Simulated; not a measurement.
# Be2C (Fm-3m): H_i (8-fold void), q = 0

One charge state (0) of a hydrogen interstitial in Be2C (Fm-3m), run in a cell of 81 host atoms with 1 H put in.

Method: plane-wave PAW DFT, PBE; relaxation and single points of a defect supercell.

### 1. The structure

The cell holds 82 atoms: 54 Be, 27 C and 1 H. Cell: a = 9.182 Å, b = 9.182 Å, c = 9.182 Å, α = 60.0°, β = 60.0°, γ = 60.0°. It derives from Be2C (space group Fm-3m). Nearest the centre at fractional (0.167, 0.833, 0.833): H82 at 0.00 Å, Be22 at 1.87 Å, Be16 at 1.87 Å, Be26 at 1.87 Å, Be53 at 1.87 Å, Be20 at 1.87 Å, Be79 at 1.87 Å, Be25 at 1.87 Å.

Structure file:

```xyz
82
Lattice="0.0000 6.4926 6.4926 6.4926 0.0000 6.4926 6.4926 6.4926 0.0000" Properties=species:S:1:pos:R:3 pbc="T T T"
Be    3.2463    3.2463    3.2463
Be    1.0821    1.0821    1.0821
C     0.0000    0.0000    0.0000
Be    5.4105    5.4105    3.2463
Be    3.2463    3.2463    1.0821
C     2.1642    2.1642    0.0000
Be    7.5747    7.5747    3.2463
Be    5.4105    5.4105    1.0821
C     4.3284    4.3284    0.0000
Be    5.4105    3.2463    5.4105
Be    3.2463    1.0821    3.2463
C     2.1642    0.0000    2.1642
Be    7.5747    5.4105    5.4105
Be    5.4105    3.2463    3.2463
C     4.3284    2.1642    2.1642
Be    9.7389    7.5747    5.4105
Be    7.5747    5.4105    3.2463
C     6.4926    4.3284    2.1642
Be    7.5747    3.2463    7.5747
Be    5.4105    1.0821    5.4105
C     4.3284    0.0000    4.3284
Be    9.7389    5.4105    7.5747
Be    7.5747    3.2463    5.4105
C     6.4926    2.1642    4.3284
Be   11.9031    7.5747    7.5747
Be    9.7389    5.4105    5.4105
C     8.6568    4.3284    4.3284
Be    3.2463    5.4105    5.4105
Be    1.0821    3.2463    3.2463
C     0.0000    2.1642    2.1642
Be    5.4105    7.5747    5.4105
Be    3.2463    5.4105    3.2463
C     2.1642    4.3284    2.1642
Be    7.5747    9.7389    5.4105
Be    5.4105    7.5747    3.2463
C     4.3284    6.4926    2.1642
Be    5.4105    5.4105    7.5747
Be    3.2463    3.2463    5.4105
C     2.1642    2.1642    4.3284
Be    7.5747    7.5747    7.5747
Be    5.4105    5.4105    5.4105
C     4.3284    4.3284    4.3284
Be    9.7389    9.7389    7.5747
Be    7.5747    7.5747    5.4105
C     6.4926    6.4926    4.3284
Be    7.5747    5.4105    9.7389
Be    5.4105    3.2463    7.5747
C     4.3284    2.1642    6.4926
Be    9.7389    7.5747    9.7389
Be    7.5747    5.4105    7.5747
C     6.4926    4.3284    6.4926
Be   11.9031    9.7389    9.7389
Be    9.7389    7.5747    7.5747
C     8.6568    6.4926    6.4926
Be    3.2463    7.5747    7.5747
Be    1.0821    5.4105    5.4105
C     0.0000    4.3284    4.3284
Be    5.4105    9.7389    7.5747
Be    3.2463    7.5747    5.4105
C     2.1642    6.4926    4.3284
Be    7.5747   11.9031    7.5747
Be    5.4105    9.7389    5.4105
C     4.3284    8.6568    4.3284
Be    5.4105    7.5747    9.7389
Be    3.2463    5.4105    7.5747
C     2.1642    4.3284    6.4926
Be    7.5747    9.7389    9.7389
Be    5.4105    7.5747    7.5747
C     4.3284    6.4926    6.4926
Be    9.7389   11.9031    9.7389
Be    7.5747    9.7389    7.5747
C     6.4926    8.6568    6.4926
Be    7.5747    7.5747   11.9031
Be    5.4105    5.4105    9.7389
C     4.3284    4.3284    8.6568
Be    9.7389    9.7389   11.9031
Be    7.5747    7.5747    9.7389
C     6.4926    6.4926    8.6568
Be   11.9031   11.9031   11.9031
Be    9.7389    9.7389    9.7389
C     8.6568    8.6568    8.6568
H    10.8210    6.4926    6.4926
```

Screening for the image-charge correction: ε∞ = 6.98, ε0 = 14.93, computed on the host (DFPT, PBE).

The cell's shortest repeat is 9.2 Å.

The total moment is held at 1 μB.

### 2. Relaxation, PBE

The atoms start from small random displacements, which break the site symmetry. Forces are taken at the zone centre alone. The electron count is odd, so at least one spin is unpaired; this run locks the moment at 1 μB.

The input, q0_M1.relax/input.yaml:

```yaml
crystal:
  lattice:
    - [0.0, 2.16419706, 2.16419706]
    - [2.16419706, 0.0, 2.16419706]
    - [2.16419706, 2.16419706, 0.0]
  atoms:
    - { symbol: Be, position: [0.75, 0.75, 0.75] }
    - { symbol: Be, position: [0.25, 0.25, 0.25] }
    - { symbol: C, position: [0.0, 0.0, 0.0] }
  supercell: [3, 3, 3]
  defects:
    - { interstitial: { symbol: H, position: [0.166667, 0.833333, 0.833333] } }
basis:
  ecutwfc: 420
  xc_grid: 2
hamiltonian:
  xc: pbe
kpoints:
  mp_grid: { grid: [1, 1, 1] }
magnetization:
  spin_polarized: true
  initial_magnetization: 1
  spin_locking: { lock_magnetization: hard }
scf:
  occupations: { method: fixed }
  max_iter: 60
output:
  forces: true
  charged_corrections: { epsilon: 6.98, static_epsilon: 14.93 }
relax:
  f_tol: 0.02
  max_steps: 80
  random_displacement: { seed: 8767 }
checkpoint:
  write: "../q0_M1.relax.run"
  compress: false
  write_wavefunctions: true
  write_every: 100000
```

The run is started by

```console
$ dft run input.yaml --threads 2 --pin off --max-ram 3768MiB --backend cpu --events-out ev --progress --plain --runs-dir out
```

Numbers of over 12 decimals in the logs are rounded to 6 here.

What it wrote:

```text
[... repeated set-up lines and file paths are left out, and long positions are rounded to six places ...]
Engine: dft, aarch64-unknown-linux-gnu
Pseudopotentials: kind: paw
Pseudopotential: Be, paw, valence charge 2, recommended cutoff 420 eV (normal), Be.paw
Pseudopotential: C, paw, valence charge 4, recommended cutoff 420 eV (normal), C.paw
Pseudopotential: H, paw, valence charge 1, recommended cutoff 420 eV (normal), H.paw
Functional definition: PBE
  parameter kappa = 0.804
  parameter beta = 0.066725
  exchange = pbe_x(kappa = kappa, mu = beta*pi^2/3)
  correlation = pbe_c(beta = beta)
Crystal: 82 atoms, lattice volume = 547.374 Å³
Basis set: ecut = 420 eV, 10777 PW (Γ), exchange–correlation on 128×128×128 points (8 copies of the dense FFT grid, shifted against one another)
Bands: 191, of which v1, the nominal top of the filled ones, is band 109 counted from 1 (108 counted from 0)
Symmetry: 1 space group operations
k-points: 1
Non-local potential: Be, projectors of the file, l = 0: 2, l = 1: 2, l = 2: 1
Non-local potential: C, projectors of the file, l = 0: 2, l = 1: 2, l = 2: 1
Non-local potential: H, projectors of the file, l = 0: 2, l = 1: 1
PAW form: soft (Blöchl's): semilocal exchange-correlation on the pseudo side does not see the compensation charge
PAW one-centre angular grid: Be, 110 points (default); XC on 64 Gauss nodes
PAW one-centre angular grid: C, 110 points (default); XC on 64 Gauss nodes
PAW one-centre angular grid: H, 110 points (default); XC on 64 Gauss nodes
Initial density: superposition of atomic densities (chi_scale 0.1, normalization cell, long waves kept (reshape's long-wave potential 0.02 eV rms))
Starting moments: Σ|m| = 1 μB on 82 of 82 sites
Initial wavefunctions: pseudopotential atomic-orbital guess
Functional: x = pbe(κ = 0.804, μ = 0.219515), c = pbe(β = 0.066725)
SCF iter   1: F=—  HF=-11828.667537 eV  |F-HF|=—  |Δ(HF+E_count)|=         —  Δρ=5.55e-2 (↑5.55e-2 ↓5.54e-2)  dr2=8.90e1  dr2_m=1.60e-1  M=1.000 μB ∫|m|=1.001 μB  β_m=0.30  ethr=3.10e-3  ⟨swp⟩=5.0  Hψ=1438  notcnv=0  defer=156
preconditioner: auto → Resta (q_TF=auto, 2.338 Å⁻¹)  ε∞=3.7  [insulator: Δε(μ)=0.586 eV  Ē_g=14.322 eV  n_scr=112 (ndim 8)  ℏωp=23.4 eV  f_vac=0.000  ε∞_Penn≈3.7]
spin=Collinear: Resta preconditioning applied to the charge; magnetization (m = ρ↑ − ρ↓) channel mixes plain (no charge-response kernel on spin).
SCF iter   2: F=—  HF=-11809.256322 eV  |F-HF|=—  |Δ(HF+E_count)|=    1.94e1  Δρ=3.09e-2 (↑3.09e-2 ↓3.08e-2)  dr2=2.80e1  dr2_m=7.54e-2  M=1.000 μB ∫|m|=1.012 μB  β_m=0.48  ethr=3.10e-3  ⟨swp⟩=2.0  Hψ=626  notcnv=0  defer=152
SCF iter   3: F=—  HF=-11801.056389 eV  |F-HF|=—  |Δ(HF+E_count)|=    8.20e0  Δρ=1.02e-2 (↑8.63e-3 ↓1.02e-2)  dr2=1.73e0  dr2_m=2.42e-2  M=1.000 μB ∫|m|=1.067 μB  β_m=0.74  ethr=3.10e-3  ⟨swp⟩=2.0  Hψ=460  notcnv=0  defer=152
SCF iter   4: F=—  HF=-11801.275137 eV  |F-HF|=—  |Δ(HF+E_count)|=   2.19e-1  Δρ=1.00e-2 (↑3.40e-3 ↓1.00e-2)  dr2=2.15e0  dr2_m=6.67e-2  M=1.000 μB ∫|m|=1.091 μB  β_m=0.57  ethr=7.97e-4  ⟨swp⟩=2.5  Hψ=517  notcnv=0  defer=159
SCF iter   5: F=—  HF=-11800.952982 eV  |F-HF|=—  |Δ(HF+E_count)|=   3.22e-1  Δρ=6.12e-3 (↑1.06e-3 ↓6.12e-3)  dr2=5.07e-1  dr2_m=3.70e-2  M=1.000 μB ∫|m|=1.097 μB  β_m=0.65  ethr=7.97e-4  ⟨swp⟩=3.0  Hψ=479  notcnv=0  defer=154
SCF iter   6: F=—  HF=-11800.899225 eV  |F-HF|=—  |Δ(HF+E_count)|=   5.38e-2  Δρ=1.94e-3 (↑4.47e-4 ↓1.94e-3)  dr2=3.60e-2  dr2_m=5.38e-3  M=1.000 μB ∫|m|=1.106 μB  β_m=0.83  ethr=2.34e-4  ⟨swp⟩=2.5  Hψ=343  notcnv=0  defer=161
SCF iter   7: F=—  HF=-11800.903151 eV  |F-HF|=—  |Δ(HF+E_count)|=   3.93e-3  Δρ=7.38e-4 (↑2.28e-4 ↓7.38e-4)  dr2=4.47e-3  dr2_m=8.03e-4  M=1.000 μB ∫|m|=1.118 μB  β_m=0.78  ethr=1.66e-5  ⟨swp⟩=3.0  Hψ=509  notcnv=0  defer=161
SCF iter   8: F=—  HF=-11800.903943 eV  |F-HF|=—  |Δ(HF+E_count)|=   7.92e-4  Δρ=3.55e-4 (↑8.32e-5 ↓3.55e-4)  dr2=9.36e-4  dr2_m=2.05e-4  M=1.000 μB ∫|m|=1.121 μB  β_m=0.82  ethr=2.06e-6  ⟨swp⟩=2.5  Hψ=498  notcnv=0  defer=161
SCF iter   9: F=—  HF=-11800.904102 eV  |F-HF|=—  |Δ(HF+E_count)|=   1.59e-4  Δρ=2.22e-4 (↑3.13e-5 ↓2.22e-4)  dr2=4.02e-4  dr2_m=7.45e-5  M=1.000 μB ∫|m|=1.121 μB  β_m=0.91  ethr=4.32e-7  ⟨swp⟩=2.5  Hψ=444  notcnv=0  defer=161
SCF iter  10: F=—  HF=-11800.904153 eV  |F-HF|=—  |Δ(HF+E_count)|=   5.07e-5  Δρ=1.92e-5 (↑1.56e-5 ↓1.92e-5)  dr2=6.05e-6  dr2_m=5.93e-7  M=1.000 μB ∫|m|=1.121 μB  β_m=0.88  ethr=4.61e-9  ⟨swp⟩=3.0  Hψ=1155  notcnv=0
SCF iter  11: F=—  HF=-11800.904153 eV  |F-HF|=—  |Δ(HF+E_count)|=   1.85e-7  Δρ=1.01e-5 (↑3.89e-6 ↓1.01e-5)  dr2=8.45e-7  dr2_m=1.58e-7  M=1.000 μB ∫|m|=1.120 μB  β_m=0.86  ethr=2.79e-9  ⟨swp⟩=3.5  Hψ=771  notcnv=0
SCF iter  12: F=-11800.904153 eV  HF=-11800.904153 eV  |F-HF|=6.33e-8  |Δ(HF+E_count)|=   1.69e-7  Δρ=3.18e-6 (↑1.38e-6 ↓3.18e-6)  dr2=1.16e-7  dr2_m=1.45e-8  M=1.000 μB ∫|m|=1.120 μB  ethr=3.89e-10  ⟨swp⟩=3.5  Hψ=691  notcnv=0
SCF 1 converged in 12 iterations: F = -11800.904153 eV  dr2 = 1.16e-7
  greatest PAW one-centre occupation: 0.625 electrons in one spin orbital (limit 2), on the C atom at site 35 (counted from 0), in its partial waves of l = 0
relax step   1: F+E_penalty+E_count = -11800.90415336 eV  Δ(F+E_penalty+E_count) = +0.000e0 eV  max|allowed force component| = 2.523e0 eV/Å  Δτ_max = 0.0000 Å  (12 SCF iters, dr2 threshold 1.00e-5 eV, accepted)
[... the SCF cycles and remarks between the steps are left out from here to the last step ...]
relax step   2: F+E_penalty+E_count = -11803.96341901 eV  Δ(F+E_penalty+E_count) = -3.059e0 eV  max|allowed force component| = 1.544e0 eV/Å  Δτ_max = 0.0748 Å  (9 SCF iters, dr2 threshold 1.00e-4 eV, accepted)
relax step   3: F+E_penalty+E_count = -11805.36442214 eV  Δ(F+E_penalty+E_count) = -1.401e0 eV  max|allowed force component| = 2.990e-1 eV/Å  Δτ_max = 0.1320 Å  (9 SCF iters, dr2 threshold 1.00e-4 eV, accepted)
relax step   4: F+E_penalty+E_count = -11805.45044614 eV  Δ(F+E_penalty+E_count) = -8.602e-2 eV  max|allowed force component| = 3.688e-1 eV/Å  Δτ_max = 0.0278 Å  (9 SCF iters, dr2 threshold 5.59e-6 eV, accepted)
relax step   5: F+E_penalty+E_count = -11804.01146516 eV  Δ(F+E_penalty+E_count) = +1.439e0 eV  max|allowed force component| = 2.501e0 eV/Å  Δτ_max = 0.1659 Å  (7 SCF iters, dr2 threshold 8.50e-6 eV, rejected (line search))
relax step   6: F+E_penalty+E_count = -11805.50460071 eV  Δ(F+E_penalty+E_count) = -5.415e-2 eV  max|allowed force component| = 1.612e-1 eV/Å  Δτ_max = 0.0268 Å  (9 SCF iters, accepted)
relax step   7: F+E_penalty+E_count = -11805.51363993 eV  Δ(F+E_penalty+E_count) = -9.039e-3 eV  max|allowed force component| = 8.444e-2 eV/Å  Δτ_max = 0.0163 Å  (6 SCF iters, dr2 threshold 4.97e-6 eV, accepted)
relax step   8: F+E_penalty+E_count = -11805.51182985 eV  Δ(F+E_penalty+E_count) = +1.810e-3 eV  max|allowed force component| = 8.915e-2 eV/Å  Δτ_max = 0.0155 Å  (7 SCF iters, dr2 threshold 1.36e-6 eV, rejected (line search))
relax step   9: F+E_penalty+E_count = -11805.51650003 eV  Δ(F+E_penalty+E_count) = -2.860e-3 eV  max|allowed force component| = 1.336e-2 eV/Å  Δτ_max = 0.0071 Å  (7 SCF iters, accepted)
SCF iter   1: F=—  HF=-11805.516320 eV  |F-HF|=—  |Δ(HF+E_count)|=         —  Δρ=7.71e-5 (↑7.34e-5 ↓7.71e-5)  dr2=2.53e-4  dr2_m=7.26e-7  M=1.000 μB ∫|m|=1.175 μB  β_m=0.30  ethr=8.51e-7  ⟨swp⟩=4.0  Hψ=714  notcnv=0  defer=158
SCF iter   2: F=—  HF=-11805.516272 eV  |F-HF|=—  |Δ(HF+E_count)|=   4.85e-5  Δρ=5.05e-5 (↑4.78e-5 ↓5.05e-5)  dr2=8.80e-5  dr2_m=3.84e-7  M=1.000 μB ∫|m|=1.175 μB  β_m=0.53  ethr=1.17e-7  ⟨swp⟩=1.0  Hψ=398  notcnv=0  defer=154
SCF iter   3: F=—  HF=-11805.516656 eV  |F-HF|=—  |Δ(HF+E_count)|=   3.84e-4  Δρ=9.98e-6 (↑8.58e-6 ↓9.98e-6)  dr2=1.67e-6  dr2_m=3.99e-8  M=1.000 μB ∫|m|=1.175 μB  β_m=0.69  ethr=4.05e-8  ⟨swp⟩=2.0  Hψ=391  notcnv=0  defer=154
iter 4 did not close the SCF: its close was put off for a magnetic moment that had not settled (scf_convergence_deferred on its scf_iter line)
SCF iter   4: F=-11805.516656 eV  HF=-11805.516656 eV  |F-HF|=3.06e-8  |Δ(HF+E_count)|=   3.43e-7  Δρ=2.24e-6 (↑1.99e-6 ↓2.24e-6)  dr2=8.41e-8  dr2_m=3.60e-9  M=1.000 μB ∫|m|=1.175 μB  β_m=0.71  ethr=4.61e-11  ⟨swp⟩=2.0  Hψ=1045  notcnv=0
iter 5 did not close the SCF: its close was put off for a magnetic moment that had not settled (scf_convergence_deferred on its scf_iter line)
SCF iter   5: F=-11805.516656 eV  HF=-11805.516656 eV  |F-HF|=3.98e-10  |Δ(HF+E_count)|=   5.90e-9  Δρ=6.79e-7 (↑5.05e-7 ↓6.79e-7)  dr2=4.50e-9  dr2_m=5.32e-10  M=1.000 μB ∫|m|=1.175 μB  β_m=0.83  ethr=3.88e-11  ⟨swp⟩=2.0  Hψ=808  notcnv=0
SCF iter   6: F=-11805.516656 eV  HF=-11805.516656 eV  |F-HF|=4.55e-11  |Δ(HF+E_count)|=   1.39e-9  Δρ=2.05e-7 (↑1.47e-7 ↓2.05e-7)  dr2=4.18e-10  dr2_m=5.78e-11  M=1.000 μB ∫|m|=1.175 μB  ethr=2.07e-12  ⟨swp⟩=1.0  Hψ=808  notcnv=0
SCF 10 converged in 6 iterations: F = -11805.516656 eV  dr2 = 4.18e-10
relax step  10: F+E_penalty+E_count = -11805.51665555 eV  Δ(F+E_penalty+E_count) = -1.555e-4 eV  max|allowed force component| = 6.180e-3 eV/Å  Δτ_max = 0.0017 Å  (6 SCF iters, accepted)
NSCF: frozen V_eff on 1 k-points
the band table was solved once a step of the walk had ended and its energy, with any forces and stress, was formed, with the checks that follow a solve (2214 applications of the Hamiltonian). They found nothing against the state; [...]
SCF converged after 6 iterations
Stability checked in part: among states of this total moment the steps that led to this state did not find it unstable. No probe was made; neither looks for a lower state of another moment (fixed_total_moment; see scf.lower_state_search)
Magnetization: 1.0000 μB (109.0000 up, 108.0000 down)
Absolute magnetization: 1.1764 μB (∫|ρ↑−ρ↓|, with the PAW one-centre terms)
Spin contamination: 0.0007 ħ² per cell (⟨S²⟩ above its minimum at these occupations)
Per-site moments (μB) at R_I (Å): [(3.3933970234611554e-5, 0.771161), (0.000185016, 0.763239), (0.023862, 0.759296), [... 79 left out ...]
Free energy (F): -11805.516656 eV
Harris-Foulkes:  -11805.516656 eV  (|F-HF|=4.55e-11)
Internal energy: -11805.516656 eV  (E = F + TS)
E sigma→0 (E₀):  -11805.516656 eV
Fermi energy:    9.702117 (↑ 9.691725, ↓ 9.702117) eV
--- Per-component energies (eV) ---
  E_band       = 714.493152
  E_kinetic    = 3706.662572
  E_local      = -2376.623401  (includes V_loc(G=0)·N_el)
  E_nonlocal   = 945.874637
  E_hartree    = 753.145045
  E_xc         = -2423.278775
  E_vxc        = -2808.787376  (∫ρ·V_xc dr)
  E_paw        = -5898.046962  (= ΣΔE_a)
  E_vpaw       = -258.922231  (= ΣTr[D̂ρ^β])
  E_aug_tail   = -0.001126  (compensation charges beyond the density's cutoff)
  E_ewald      = -6513.248646
  E_smearing   = -0.000000  (= −TS)
  E_closure    = -0.000000  (closes the sum)
  Σ components = -11805.516656   (vs F -11805.516656, Δ=0.00e0)
--- Forces (eV/Å), atoms counted from 1 ---
  atom   1  Be    -0.00057447    -0.00029052     0.00028492
  atom   2  Be     0.00039560     0.00030521     0.00013195
  [... 5 atoms left out ...]
  atom   8  Be    -0.00392455     0.00413993    -0.00352942
  [... 7 atoms left out ...]
  atom  16  Be    -0.00001001    -0.00189849    -0.00005922
  [... 3 atoms left out ...]
  atom  20  Be    -0.00256403    -0.00178229     0.00242220
  [... 1 atom left out ...]
  atom  22  Be    -0.00017824     0.00134292    -0.00096001
  [... 2 atoms left out ...]
  atom  25  Be    -0.00153629    -0.00272435    -0.00157003
  atom  26  Be    -0.00617990    -0.00598570    -0.00543539
  [... 26 atoms left out ...]
  atom  53  Be     0.00063301     0.00006352    -0.00062289
  atom  54  C      0.00174707     0.00183189     0.00407649
  [... 24 atoms left out ...]
  atom  79  Be     0.00375055    -0.00364761    -0.00427095
  [... 2 atoms left out ...]
  atom  82  H      0.00355019     0.00415140     0.00539342
  max |Σ_I F_I| component: 4.01e-6 eV/Å
--- Band table (eV) ---
  k-point 0 ↑: bands = ["-5.4299", "-3.9087", "-3.7311", "-3.7309", [... 183 left out ...] "19.9820", "19.9822", "20.0510", "20.0511"]
  k-point 0 ↓: bands = ["-5.4017", "-3.8805", "-3.6992", "-3.6990", [... 183 left out ...] "19.9963", "20.0041", "20.0756", "20.0797"]
--- Relaxed structure (10 steps of the walk, 8 accepted, 0 SCFs on fresh bases) ---
  F+E_penalty+E_count = -11805.51665555 eV   max|allowed force component| = 6.180e-3 eV/Å
  atoms:
    - { symbol: Be, position: [0.250941, 0.249597, 0.248918] }
    - { symbol: Be, position: [0.084211, 0.083985, 0.083301] }
    [... 5 atoms left out ...]
    - { symbol: Be, position: [0.086560, 0.077844, 0.751686] }
    [... 7 atoms left out ...]
    - { symbol: Be, position: [0.248814, 0.589410, 0.913990] }
    [... 3 atoms left out ...]
    - { symbol: Be, position: [0.086587, 0.752392, 0.077064] }
    [... 1 atom left out ...]
    - { symbol: Be, position: [0.248783, 0.914681, 0.588731] }
    [... 2 atoms left out ...]
    - { symbol: Be, position: [0.248162, 0.914014, 0.913345] }
    - { symbol: Be, position: [0.087452, 0.753218, 0.752566] }
    [... 26 atoms left out ...]
    - { symbol: Be, position: [0.411767, 0.752453, 0.751759] }
    - { symbol: C, position: [0.338495, 0.662773, 0.662109] }
    [... 24 atoms left out ...]
    - { symbol: Be, position: [0.923903, 0.914553, 0.913857] }
    [... 2 atoms left out ...]
    - { symbol: H, position: [0.167452, 0.833344, 0.832774] }
```

It took 1.9 min on 2 threads of Arm Neoverse V2, shared host; peak memory 0.95 GiB; 3.8 min of CPU time.

The steps of the relaxation:

```
step  energy less that of the first step (eV)  largest force component (eV/Å)
   1                                   0.0000                          2.5229
   2                                  -3.0593                          1.5436
   3                                  -4.4603                          0.2990
   4                                  -4.5463                          0.3688
   5                                  -3.1073                          2.5011
   6                                  -4.6004                          0.1612
   7                                  -4.6095                          0.0844
   8                                  -4.6077                          0.0891
   9                                  -4.6123                          0.0134
  10                                  -4.6125                          0.0062
```

Relaxation steps 5, 8 were tried and not accepted.

The atoms that moved most (Å, from the sites as typed, ahead of the random displacement, the mean shift of all atoms taken out):

```
atom      dx      dy      dz  length
Be26   0.039   0.040   0.040   0.069
Be25  -0.037  -0.037  -0.037   0.064
 C21   0.000   0.000  -0.053   0.053
  C9   0.000  -0.053   0.000   0.053
 C54  -0.053   0.000   0.000   0.053
  C3   0.052   0.000   0.000   0.052
 C48   0.000   0.052   0.000   0.052
 C36   0.000   0.000   0.052   0.052
```

The largest force component ends at 0.0062 eV/Å, within the tolerance of 0.02 eV/Å. The energy fell by 4.61 eV, counted from the randomly displaced start.

Neighbours of H82 at the end:

```
atom  distance (Å)
Be26         1.802
Be25         1.814
Be79         1.826
Be16         1.829
Be22         1.830
Be20         1.831
Be53         1.832
 Be8         1.833
```

(Part 1 of 2 ends here.)

[Logs are printed without paths, hosts, clocks, repeated set-up lines and the standing remarks that a program may print on its own settings, such as how far it seeks lower states.]

[Hosts, paths, dates, database ids (printed as entryN), source tags and the programs' standing remarks are cut or masked in the printed files.]

[A defect's name tells the site on which it was built; relaxed atoms can leave that site.]

[For some hosts the program warned that the k-mesh of the response run may be too coarse for force constants and the static dielectric constant; such warnings are not shown here.]
